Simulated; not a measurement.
**MgSiN2 (Pna2_1): converging the G0W0 gap**

How do accuracy and time trade against each other in G0W0 on MgSiN2 (Pna2_1)?

Method: G0W0 on LDA, plane waves, PAW; PAW set soft_1.

### 1. Starting point

It takes space group Pna2_1 (No. 33, orthorhombic). The conventional cell has a = 5.271 Å, b = 6.469 Å, c = 4.984 Å, α = 90.00°, β = 90.00°, γ = 90.00°. Nearest to Mg lie 4 N at 2.06 to 2.13 Å. Nearest to Si lie 4 N at 1.73 to 1.77 Å. N has 2 Si at 1.73 to 1.74 Å and 2 Mg at 2.06 to 2.07 Å nearest. Nearest to N lie 2 Si at 1.76 to 1.77 Å and 2 Mg at 2.10 to 2.13 Å. Farther neighbours and most contacts between anions are not listed.

Structure file:

```xyz
16
Lattice="5.2708 0.0000 0.0000 0.0000 6.4692 0.0000 0.0000 0.0000 4.9840" Properties=species:S:1:pos:R:3 pbc="T T T"
Mg    0.4453    4.0274    4.9172
Mg    4.8255    2.4418    2.4252
Mg    2.1901    0.7928    2.4252
Mg    3.0807    5.6764    4.9172
Si    0.3653    0.8080    0.0000
Si    4.9055    5.6612    2.4920
Si    2.2701    4.0426    2.4920
Si    3.0007    2.4266    0.0000
N     0.2559    0.6186    1.7304
N     5.0149    5.8506    4.2225
N     2.3795    3.8532    4.2225
N     2.8913    2.6160    1.7304
N     0.5724    4.2390    2.0444
N     4.6984    2.2301    4.5364
N     2.0630    1.0045    4.5364
N     3.2077    5.4647    2.0444
```

The cell and positions come from the Crystallography Open Database and are kept as given unless a step says otherwise.

### 2. 153 empty bands, screening to 54 eV

G0W0 replaces the xc potential by the self-energy, built once from these orbitals. Only a window of levels is corrected, while the sums run over the empty bands that the input names. This step takes PAW set soft_1 files.

input.yaml

```yaml
crystal:
  lattice:
    - [5.27078, 0.0, 0.0]
    - [0.0, 6.46916, 0.0]
    - [0.0, 0.0, 4.98401]
  atoms:
    - { symbol: Mg, position: [0.08448, 0.62255, 0.9866] }
    - { symbol: Mg, position: [0.91552, 0.37745, 0.4866] }
    - { symbol: Mg, position: [0.41552, 0.12255, 0.4866] }
    - { symbol: Mg, position: [0.58448, 0.87745, 0.9866] }
    - { symbol: Si, position: [0.0693, 0.1249, 0.0] }
    - { symbol: Si, position: [0.9307, 0.8751, 0.5] }
    - { symbol: Si, position: [0.4307, 0.6249, 0.5] }
    - { symbol: Si, position: [0.5693, 0.3751, 0.0] }
    - { symbol: "N", position: [0.04855, 0.09562, 0.3472] }
    - { symbol: "N", position: [0.95145, 0.90438, 0.8472] }
    - { symbol: "N", position: [0.45145, 0.59562, 0.8472] }
    - { symbol: "N", position: [0.54855, 0.40438, 0.3472] }
    - { symbol: "N", position: [0.10859, 0.65527, 0.4102] }
    - { symbol: "N", position: [0.89141, 0.34473, 0.9102] }
    - { symbol: "N", position: [0.39141, 0.15527, 0.9102] }
    - { symbol: "N", position: [0.60859, 0.84473, 0.4102] }
kpoints:
  mp_grid: { grid: [4, 2, 4] }
hamiltonian:
  xc: lda
  pseudopotentials: { kind: paw, paw: { folder: soft_1 }, xc_functional: pbe }
scf:
  occupations: { method: fixed }
gw:
  n_empty_bands: 153
  ecut_chi: 54
  qp_bands: [v4, c4]
  qp_kpoints: band_edges
  screening: { model: contour_deformation }
```

Run with:

```
dft run input.yaml --threads 3 --pin off --max-ram 92160MiB --backend cuda --events-out ev --progress --plain --runs-dir out --devices 1 --max-vram 13GiB
```

Numbers of over 12 decimals in the logs are rounded to 6 here.

Output:

```text
GPUs: using 1 of 1 available (devices: 1).
Engine: dft, x86_64-unknown-linux-gnu
Pseudopotentials: kind: paw
Pseudopotential: Mg, paw, valence charge 10, recommended cutoff 420 eV (normal), soft_1/Mg.paw
Pseudopotential: Si, paw, valence charge 4, recommended cutoff 420 eV (normal), soft_1/Si.paw
Pseudopotential: N, paw, valence charge 5, recommended cutoff 420 eV (normal), soft_1/N.paw
Functional definition: SPW92
  exchange = slater_x
  correlation = pw_c
device memory: the entry about to start is reckoned to put 3.1 GiB on a device that reports 42.8 GiB free (of which the cap on the GPU budget leaves the run 13.0 GiB)
GPU FFT provider: cuFFT
GPU libraries: cuBLAS 13.8.2, cuFFT 12.4.0, cuSOLVER 12.3.4
Crystal: 16 atoms, lattice volume = 169.942 Å³
Basis set: ecut = 420 eV, 3341 PW (Γ)
Bands: 64, of which v1, the nominal top of the filled ones, is band 48 counted from 1 (47 counted from 0)
Symmetry: 4 space group operations
Space group: Pna21 (ITA 33), of the structure as read, at distance tolerance 5.5e-5 Å
k-points: 18 of 32 (time reversal used)
Non-local potential: Mg, projectors of the file, l = 0: 3, l = 1: 2, l = 2: 1
Non-local potential: Si, projectors of the file, l = 0: 2, l = 1: 2, l = 2: 1
Non-local potential: N, projectors of the file, l = 0: 2, l = 1: 2, l = 2: 1
PAW form: soft (Blöchl's): semilocal exchange-correlation on the pseudo side does not see the compensation charge
PAW frozen core: Mg, regenerated for the run's functional, and the local potential with it (the file was generated under x = pbe(κ = 0.804, μ = 0.219515), c = pbe(β = 0.066725))
PAW frozen core: Si, regenerated for the run's functional, and the local potential with it (the file was generated under x = pbe(κ = 0.804, μ = 0.219515), c = pbe(β = 0.066725))
PAW frozen core: N, regenerated for the run's functional, and the local potential with it (the file was generated under x = pbe(κ = 0.804, μ = 0.219515), c = pbe(β = 0.066725))
PAW one-centre angular grid: Mg, 110 points (default); XC on 64 Gauss nodes
PAW one-centre angular grid: Si, 110 points (default); XC on 64 Gauss nodes
PAW one-centre angular grid: N, 110 points (default); XC on 64 Gauss nodes
Initial density: superposition of atomic densities (chi_scale 0.1, normalization cell, long waves kept (reshape's long-wave potential 0.02 eV rms))
Initial wavefunctions: pseudopotential atomic-orbital guess
GPU buffer pool allocated for 58320 grid points (all kernels)
GPU transforms: local potential and band sums: pruned to the plane-wave sphere, on 36×45×36
Functional: x = slater, c = lda
SCF iter   1: F=—  HF=-13061.453530 eV  |F-HF|=—  |Δ(HF+E_count)|=         —  Δρ=1.16e-1  dr2=2.56e1  ethr=3.10e-3  ⟨swp⟩=5.0  Hψ=4239  notcnv=0  defer=239
preconditioner: auto → Resta (q_TF=auto, 2.481 Å⁻¹)  ε∞=3.6  [insulator: Δε(μ)=5.051 eV  Ē_g=14.147 eV  n_scr=38 (ndim 8)  ℏωp=22.8 eV  f_vac=0.000  ε∞_Penn≈3.6]
SCF iter   2: F=—  HF=-13054.028705 eV  |F-HF|=—  |Δ(HF+E_count)|=    7.42e0  Δρ=4.36e-2  dr2=2.16e0  ethr=3.10e-3  ⟨swp⟩=3.8  Hψ=2705  notcnv=0  defer=241
SCF iter   3: F=—  HF=-13053.511461 eV  |F-HF|=—  |Δ(HF+E_count)|=   5.17e-1  Δρ=2.02e-2  dr2=5.19e-1  ethr=2.25e-3  ⟨swp⟩=2.0  Hψ=1066  notcnv=0  defer=240
SCF iter   4: F=—  HF=-13053.386043 eV  |F-HF|=—  |Δ(HF+E_count)|=   1.25e-1  Δρ=2.01e-3  dr2=6.75e-3  ethr=5.40e-4  ⟨swp⟩=2.7  Hψ=1448  notcnv=0  defer=249
SCF iter   5: F=—  HF=-13053.386411 eV  |F-HF|=—  |Δ(HF+E_count)|=   3.67e-4  Δρ=8.57e-4  dr2=9.96e-4  ethr=7.03e-6  ⟨swp⟩=2.7  Hψ=1857  notcnv=0  defer=250
SCF iter   6: F=—  HF=-13053.386550 eV  |F-HF|=—  |Δ(HF+E_count)|=   1.40e-4  Δρ=5.34e-4  dr2=4.74e-4  ethr=1.04e-6  ⟨swp⟩=2.0  Hψ=1591  notcnv=0  defer=250
SCF iter   7: F=—  HF=-13053.386440 eV  |F-HF|=—  |Δ(HF+E_count)|=   1.10e-4  Δρ=6.60e-5  dr2=4.61e-6  ethr=4.94e-7  ⟨swp⟩=2.0  Hψ=1486  notcnv=0  defer=210
SCF iter   8: F=—  HF=-13053.386441 eV  |F-HF|=—  |Δ(HF+E_count)|=   8.77e-7  Δρ=1.36e-5  dr2=2.13e-7  ethr=4.80e-9  ⟨swp⟩=2.0  Hψ=1721  notcnv=0  defer=173
SCF iter   9: F=-13053.386441 eV  HF=-13053.386441 eV  |F-HF|=1.37e-9  |Δ(HF+E_count)|=   6.61e-9  Δρ=2.52e-6  dr2=1.09e-8  ethr=1.04e-10  ⟨swp⟩=14.4  Hψ=5289  notcnv=0
SCF 1 converged in 9 iterations: F = -13053.386441 eV  dr2 = 1.09e-8
  greatest PAW one-centre occupation: 1.000 electrons in one spin orbital (limit 2), on the Mg atom at site 1 (counted from 0), in its partial waves of l = 1
device memory: the entry about to start is reckoned to put 3.9 GiB (of the 4.0 GiB reckoned in all, the device holds 0.1 GiB already) on a device that reports 40.0 GiB free (of which the cap on the GPU budget leaves the run 12.9 GiB)
NSCF: frozen V_eff on 18 k-points
the band table was solved once the SCF had ended and its energy, with any forces and stress, was formed, with the checks that follow a solve (4616 applications of the Hamiltonian). They found nothing against the state; the energy, forces and stress were not computed again (output.eigenvalues in the input reference)
device memory: the entry about to start is reckoned to put 4.6 GiB on a device that reports 40.0 GiB free (of which the cap on the GPU budget leaves the run 13.0 GiB)
NSCF: frozen V_eff on 18 k-points
G₀W₀ screening: q 1/18
[... further progress lines ...]
SCF converged after 9 iterations
Free energy (F): -13053.386441 eV
Harris-Foulkes:  -13053.386441 eV  (|F-HF|=1.37e-9)
Internal energy: -13053.386441 eV  (E = F + TS)
E sigma→0 (E₀):  -13053.386441 eV
Fermi energy:    7.632073 eV
--- Per-component energies (eV) ---
  E_band       = -1169.467440
  E_kinetic    = 1518.040811
  E_local      = -8067.975583  (includes V_loc(G=0)·N_el)
  E_nonlocal   = 1158.379219
  E_hartree    = 2760.872811
  E_xc         = -815.124495
  E_vxc        = -948.734697  (∫ρ·V_xc dr)
  E_paw        = -4009.399677  (= ΣΔE_a)
  E_vpaw       = -350.930767  (= ΣTr[D̂ρ^β])
  E_aug_tail   = 0.006647  (compensation charges beyond the density's cutoff)
  E_ewald      = -5599.765767
  E_core_change = 1.579593  (= ΣΔE_core)
  E_smearing   = -0.000000  (= −TS)
  E_closure    = 0.000000  (closes the sum)
  Σ components = -13053.386441   (vs F -13053.386441, Δ=0.00e0)
--- Band table (eV; the first three rows and the last of 18) ---
  k-point 0: bands = [... 44 lower, 6.9966, 7.0464, 7.1405, 7.1929, 11.7602, 12.9347, 13.0918, 13.4924, ... 12 higher]
  k-point 1: bands = [... 44 lower, 6.8006, 6.8788, 6.9572, 7.3726, 12.4943, 12.5185, 13.0579, 13.9928, ... 12 higher]
  k-point 2: bands = [... 44 lower, 6.9519, 6.9519, 7.1929, 7.1929, 12.8536, 12.8536, 13.4776, 13.4776, ... 12 higher]
  k-point 17: bands = [... 44 lower, 7.1985, 7.1985, 7.2453, 7.2453, 12.9404, 12.9404, 13.7559, 13.7559, ... 12 higher]
--- G₀W₀: contour deformation, 6 samples at zero and on the imaginary axis and 1 off it, 32 q-points, 153 empty bands' worth ---
  eigenvalues of the whole cell's RPA ε∞ on this k-mesh (on a slab, of 1 + 4πα/V) = 4.2788, 4.2884, 4.3391; static W/v taken at q = 0 is 0.232586
  bands read: the sum over 201 bands ends inside a degenerate multiplet in 12 slots, whose members it reads at an even weight; the widest, k=14: bands 201 to 204 (counted from 1) at 1/4 each
  gw.qp_kpoints: band_edges: 18 of 18 stored k-points solved, in 1 pass; an edge of the gap read off the rows below is read off those points alone
    ik  band        ε_KS         Σx   Σc(E_QP)       V_xc       Z   E_QP_lin       E_QP  E_QP is
     0    45      6.9966   -21.6281     3.6767   -17.8346  0.7892     6.8797     6.8799  root
     0    46      7.0464   -21.4726     3.7625   -17.4890  0.7857     6.8249     6.8254  root
     0    47      7.1405   -21.7227     3.6950   -17.9232  0.7894     7.0359     7.0360  root
     0    48      7.1929   -21.1496     3.6727   -17.2507  0.7867     6.9661     6.9666  root
     0    49     11.7602    -9.4990    -3.7526   -14.3718  0.8238    12.8899    12.8804  root
     0    50     12.9347    -6.6300    -3.8488   -11.7584  0.8252    14.2280    14.2142  root
     0    51     13.0918    -6.0008    -4.0055   -11.2668  0.8275    14.3658    14.3523  root
     0    52     13.4924    -5.8372    -4.0448   -11.1530  0.8268    14.7776    14.7634  root
     1    45      6.8006   -21.2508     3.7600   -17.2535  0.7859     6.5628     6.5634  root
     1    46      6.8788   -21.2511     3.7396   -17.2575  0.7850     6.6241     6.6248  root
     1    47      6.9572   -21.5079     3.6976   -17.6613  0.7885     6.8081     6.8083  root
     1    48      7.3726   -21.1110     3.6400   -17.2717  0.7871     7.1730     7.1734  root
     1    49     12.4943    -6.4408    -3.8890   -11.5274  0.8302    13.7034    13.6920  root
     1    50     12.5185    -9.4323    -3.7706   -14.4471  0.8198    13.7753    13.7627  root
     1    51     13.0579    -6.5331    -3.9052   -11.7214  0.8256    14.3551    14.3411  root
     1    52     13.9928    -6.5209    -4.0838   -11.9691  0.8199    15.3751    15.3572  root
     2    45      6.9519   -21.4118     3.7130   -17.5035  0.7871     6.7561     6.7565  root
     2    46      6.9519   -21.4118     3.7130   -17.5035  0.7871     6.7561     6.7565  root
     2    47      7.1929   -20.7615     3.5914   -16.9416  0.7870     6.9639     6.9644  root
     2    48      7.1929   -20.7615     3.5914   -16.9416  0.7870     6.9639     6.9644  root
     2    49     12.8536    -6.8657    -3.8601   -11.9804  0.8258    14.1213    14.1082  root
     2    50     12.8536    -6.8657    -3.8601   -11.9804  0.8258    14.1213    14.1082  root
     2    51     13.4776    -8.2222    -4.0738   -13.6356  0.8207    14.8333    14.8172  root
     2    52     13.4776    -8.2222    -4.0738   -13.6356  0.8207    14.8333    14.8172  root
[...]
17    45      7.1985   -21.3188     3.6929   -17.4277  0.7873     6.9999     7.0003  root
    17    46      7.1985   -21.3188     3.6929   -17.4277  0.7873     6.9999     7.0003  root
    17    47      7.2453   -20.9891     3.6289   -17.1479  0.7871     7.0325     7.0330  root
    17    48      7.2453   -20.9891     3.6289   -17.1479  0.7871     7.0325     7.0330  root
    17    49     12.9404    -6.6976    -3.9289   -11.9019  0.8270    14.2294    14.2158  root
    17    50     12.9404    -6.6976    -3.9289   -11.9019  0.8270    14.2294    14.2158  root
    17    51     13.7559    -7.0447    -4.0065   -12.3605  0.8203    15.0812    15.0651  root
    17    52     13.7559    -7.0447    -4.0065   -12.3605  0.8203    15.0812    15.0651  root
```

Run time: 21 s. Hardware: 1 × NVIDIA H100 80GB HBM3 (shared by 6 runs) with 3 threads of AMD EPYC 7R13 (Zen 3), shared host; peak memory 1.4 GiB.

Numbers from this step:

* bands summed: 201
* RPA ε∞ on this mesh (eigenvalues): 4.279, 4.288, 4.339
* plane waves in the screening matrix: 141
* q-points in the mesh: 32
* G0W0 gap on the mesh: 5.385 eV
* k of the valence top: 0, -0.5, -0.5
* k of the conduction bottom: 0, 0, 0
* starting gap on the mesh: 4.128 eV
* Z at the valence top: 0.7879
* Z at the conduction bottom: 0.8238
* least direct G0W0 gap on the computed points: 5.844 eV

The gap on the mesh goes from 4.13 eV to 5.38 eV, a correction of +1.26 eV. Between the two edge states, bare exchange in place of the xc potential would open the gap by 8.64 eV, and correlation takes back 7.39 eV.

### 3. 433 empty bands, screening to 108 eV

Bands and screening cutoff are moved together, since each hides the error of the other.

Edit input.yaml of step 2 so:

```diff
@@ -30,4 +30,4 @@
 gw:
-  n_empty_bands: 153
-  ecut_chi: 54
+  n_empty_bands: 433
+  ecut_chi: 108
   qp_bands: [v4, c4]
```

Output:

```text
GPUs: using 1 of 1 available (devices: 1).
[...]
GPU FFT provider: cuFFT
GPU libraries: cuBLAS 13.8.2, cuFFT 12.4.0, cuSOLVER 12.3.4
Crystal: 16 atoms, lattice volume = 169.942 Å³
Basis set: ecut = 420 eV, 3341 PW (Γ)
Bands: 64, of which v1, the nominal top of the filled ones, is band 48 counted from 1 (47 counted from 0)
Symmetry: 4 space group operations
[...]
k-points: 18 of 32 (time reversal used)
[...]
GPU buffer pool allocated for 58320 grid points (all kernels)
[...]
SCF iter   1: F=—  HF=-13061.453530 eV  |F-HF|=—  |Δ(HF+E_count)|=         —  Δρ=1.16e-1  dr2=2.56e1  ethr=3.10e-3  ⟨swp⟩=5.0  Hψ=4239  notcnv=0  defer=239
[...]
SCF iter   9: F=-13053.386441 eV  HF=-13053.386441 eV  |F-HF|=1.37e-9  |Δ(HF+E_count)|=   6.61e-9  Δρ=2.52e-6  dr2=1.09e-8  ethr=1.04e-10  ⟨swp⟩=14.4  Hψ=5289  notcnv=0
SCF 1 converged in 9 iterations: F = -13053.386441 eV  dr2 = 1.09e-8
[...]
NSCF: frozen V_eff on 18 k-points
[...]
G₀W₀ screening: q 1/18
[... further progress lines ...]
SCF converged after 9 iterations
Free energy (F): -13053.386441 eV
[...]
Internal energy: -13053.386441 eV  (E = F + TS)
E sigma→0 (E₀):  -13053.386441 eV
Fermi energy:    7.632073 eV
[...]
--- Band table (eV; the first three rows and the last of 18) ---
  k-point 0: bands = [... 44 lower, 6.9966, 7.0464, 7.1405, 7.1929, 11.7602, 12.9347, 13.0918, 13.4924, ... 12 higher]
  k-point 1: bands = [... 44 lower, 6.8006, 6.8788, 6.9572, 7.3726, 12.4943, 12.5185, 13.0579, 13.9928, ... 12 higher]
  k-point 2: bands = [... 44 lower, 6.9519, 6.9519, 7.1929, 7.1929, 12.8536, 12.8536, 13.4776, 13.4776, ... 12 higher]
  k-point 17: bands = [... 44 lower, 7.1985, 7.1985, 7.2453, 7.2453, 12.9404, 12.9404, 13.7559, 13.7559, ... 12 higher]
[...]
0    45      6.9966   -21.6281     3.2015   -17.8346  0.7827     6.4014     6.4047  root
     0    46      7.0464   -21.4726     3.3287   -17.4890  0.7789     6.3872     6.3916  root
     0    47      7.1405   -21.7227     3.2166   -17.9232  0.7829     6.5544     6.5575  root
     0    48      7.1929   -21.1496     3.2467   -17.2507  0.7798     6.5364     6.5406  root
     0    49     11.7602    -9.4990    -3.9254   -14.3718  0.8176    12.7139    12.7076  root
     0    50     12.9347    -6.6300    -4.1482   -11.7584  0.8224    13.9226    13.9149  root
     0    51     13.0918    -6.0008    -4.2921   -11.2668  0.8253    14.0735    14.0658  root
     0    52     13.4924    -5.8372    -4.3378   -11.1530  0.8248    14.4786    14.4705  root
[...]
17    49     12.9404    -6.6976    -4.2103   -11.9019  0.8245    13.9422    13.9343  root
    17    50     12.9404    -6.6976    -4.2103   -11.9019  0.8245    13.9422    13.9343  root
    17    51     13.7559    -7.0447    -4.2890   -12.3605  0.8172    14.7920    14.7827  root
    17    52     13.7559    -7.0447    -4.2890   -12.3605  0.8172    14.7920    14.7827  root
```

Run time: 30 s. Hardware: 1 × NVIDIA H100 80GB HBM3 (shared by 6 runs) with 3 threads; peak memory 2.1 GiB; 36 s of CPU time.

Numbers from this step:

| Property | Result |
| --- | --- |
| bands summed | 481 |
| RPA ε∞ on this mesh (eigenvalues) | 4.210, 4.221, 4.270 |
| plane waves in the screening matrix | 439 |
| q-points in the mesh | 32 |
| G0W0 gap on the mesh | 5.665 eV |
| k of the valence top | 0, -0.5, -0.5 |
| k of the conduction bottom | 0, 0, 0 |
| starting gap on the mesh | 4.128 eV |
| Z at the valence top | 0.7804 |
| Z at the conduction bottom | 0.8176 |
| least direct G0W0 gap on the computed points | 6.150 eV |

Against the run with 4×2×4 mesh, 153 empty bands, screening to 54 eV, PAW set soft_1 files, the gap moves by +0.28 eV.

### 4. 931 empty bands, screening to 180 eV

Edit input.yaml of step 3 so:

```diff
@@ -30,4 +30,4 @@
 gw:
-  n_empty_bands: 433
-  ecut_chi: 108
+  n_empty_bands: 931
+  ecut_chi: 180.0
   qp_bands: [v4, c4]
```

Output:

```text
GPUs: using 1 of 1 available (devices: 1).
[...]
GPU FFT provider: cuFFT
GPU libraries: cuBLAS 13.8.2, cuFFT 12.4.0, cuSOLVER 12.3.4
Crystal: 16 atoms, lattice volume = 169.942 Å³
Basis set: ecut = 420 eV, 3341 PW (Γ)
Bands: 64, of which v1, the nominal top of the filled ones, is band 48 counted from 1 (47 counted from 0)
Symmetry: 4 space group operations
[...]
k-points: 18 of 32 (time reversal used)
[...]
0    52     13.4924    -5.8372    -4.4377   -11.1530  0.8243    14.3770    14.3706  root
[...]
17    49     12.9404    -6.6976    -4.3243   -11.9019  0.8237    13.8265    13.8204  root
    17    50     12.9404    -6.6976    -4.3243   -11.9019  0.8237    13.8265    13.8204  root
    17    51     13.7559    -7.0447    -4.4187   -12.3605  0.8159    14.6600    14.6530  root
    17    52     13.7559    -7.0447    -4.4187   -12.3605  0.8159    14.6600    14.6530  root
[key lines of the parts left out:]
SCF converged after 9 iterations
Free energy (F): -13053.386441 eV
Fermi energy:    7.632073 eV
```

Run time: 78 s. Hardware: 1 × NVIDIA H100 80GB HBM3 (shared by 6 runs) with 3 threads; peak memory 4.2 GiB.

This step gave:

- bands summed: 979
- RPA ε∞ on this mesh (eigenvalues): 4.194, 4.203, 4.251
- plane waves in the screening matrix: 931
- G0W0 gap on the mesh: 5.775 eV
- k of the valence top: 0, -0.5, -0.5
- k of the conduction bottom: 0, 0, 0
- starting gap on the mesh: 4.128 eV
- least direct G0W0 gap on the computed points: 6.259 eV

Against the run with 4×2×4 mesh, 433 empty bands, screening to 108 eV, PAW set soft_1 files, the gap moves by +0.11 eV.

(Part 1 of 2 ends here.)

[Paths, hosts, dates, memory and timing lines, banners, echoed tables and standing remarks are left out of the program output.]

[Logs are printed without paths, hosts, clocks, repeated set-up lines and the standing remarks that a program may print on its own settings, such as how far it seeks lower states.]

[Runs of the session that timed out or met a known fault of the program may be left out.]

[Cells called generated may have been cut or substituted from an entry of the Crystallography Open Database or the Materials Project.]

[Hosts, paths, dates, database ids (printed as entryN), source tags and the programs' standing remarks are cut or masked in the printed files.]
